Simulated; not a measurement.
# BaCeO3, mode at q = (-0.5, -0.5, -0.5) of 173.1i cm⁻¹, pattern of space group no. 74: energy from the parent against largest atomic shift, fitted and tested on a withheld row

The database entry behind the starting cell is an old determination (1934), so it need not match the best structure at ambient conditions.

System: BaCeO3, mode at q = (-0.5, -0.5, -0.5) of 173.1i cm⁻¹, pattern of space group no. 74, 2 Ba, 2 Ce and 6 O in the cell. Cell as run: a = 6.262, b = 6.262, c = 6.262 Å, angles 90.0, 60.0, 60.0°, 10 atoms. From the study “What BaCeO3 (Pm-3m) distorts into”.

Method: DFT PBEsol+U, scalar-relativistic, plane waves, PAW. Settings shared by all rows: cutoff 420 eV, 4×4×4 k-mesh. Each path keeps the symmetry of its pattern, so a lower phase may lie along a pattern not tried. Spin-orbit coupling is left out, which can matter for the heavy elements here.

Computed values, one withheld:

```
largest atomic shift (Å)  energy from the parent (meV/atom)
                       0                               0.00
                    0.04                              -0.56
                    0.08                                  ?
                    0.14                              -6.69
                    0.22                             -15.64
                    0.32                             -29.69
                    0.45                             -46.70
                     0.6                             -51.23
```

What energy from the parent should the row at largest atomic shift = 0.08 Å hold? Fit a suitable law to the other rows.

**Law.** Measured from the parent, where it is zero, the energy is expanded in even powers of the amplitude, as for a mode whose two signs are alike. In symbols, E = c2 u² + c4 u⁴ + c6 u⁶, with energy from the parent in meV/atom.

**Fit.** Least squares on 6 rows gives c2 = -353.362, c4 = 631.803 and c6 = -126.489.

| largest atomic shift (Å) | computed | fit | computed − fit |
| --- | --- | --- | --- |
| 0.04 | -0.56 | -0.564 | 0.004 |
| 0.14 | -6.69 | -6.684 | -0.006 |
| 0.22 | -15.64 | -15.637 | -0.003 |
| 0.32 | -29.69 | -29.695 | 0.005 |
| 0.45 | -46.70 | -46.698 | -0.002 |
| 0.6 | -51.23 | -51.230 | 0.000 |

The quadratic term is negative, so the parent is unstable along this mode; the fit's minimum lies at u = 0.555 Å, 52.6 meV/atom down.

**Prediction.** At largest atomic shift = 0.08 Å the law predicts -2.236 meV/atom. The computed value is -2.24 meV/atom, within one unit of its last digit of the prediction. The row lies between fitted rows, so this is an interpolation. The miss is of the size of the rounding of the printed values.

Wall times in the study that this comes from, which may hold more runs than are used here (PBEsol+U, BaCeO3, cutoff 420 eV), all on 8 threads of AMD EPYC 7R43 (Zen 3), shared host:

| run | atoms | k-mesh | q-mesh | runs | wall time |
| --- | --- | --- | --- | --- | --- |
| SCF | 5 | 4×4×4 | – | 1 | 1.5 s |
| cell relaxation | 5 | 4×4×4 | – | 3 | 1.8 to 5 s each |
| DFPT phonons | 5 | 4×4×4 | – | 1 | 18 s |
| DFPT phonons | 5 | 4×4×4 | 4×4×4 | 1 | 2.4 min |
| SCF | 10 | 4×4×4 | – | 24 | 2.9 to 5 s each |
| cell relaxation | 10 | 4×4×4 | – | 2 | 12 to 15 s each |
| cell relaxation | 10 | 6×6×6 | – | 2 | 6.8 to 13 s each |
| DFPT phonons | 10 | 6×6×6 | – | 2 | 4.1 to 4.3 min each |

[Logs are printed without paths, hosts, clocks, repeated set-up lines and the standing remarks that a program may print on its own settings, such as how far it seeks lower states.]

[Hosts, paths, dates, database ids (printed as entryN), source tags and the programs' standing remarks are cut or masked in the printed files.]
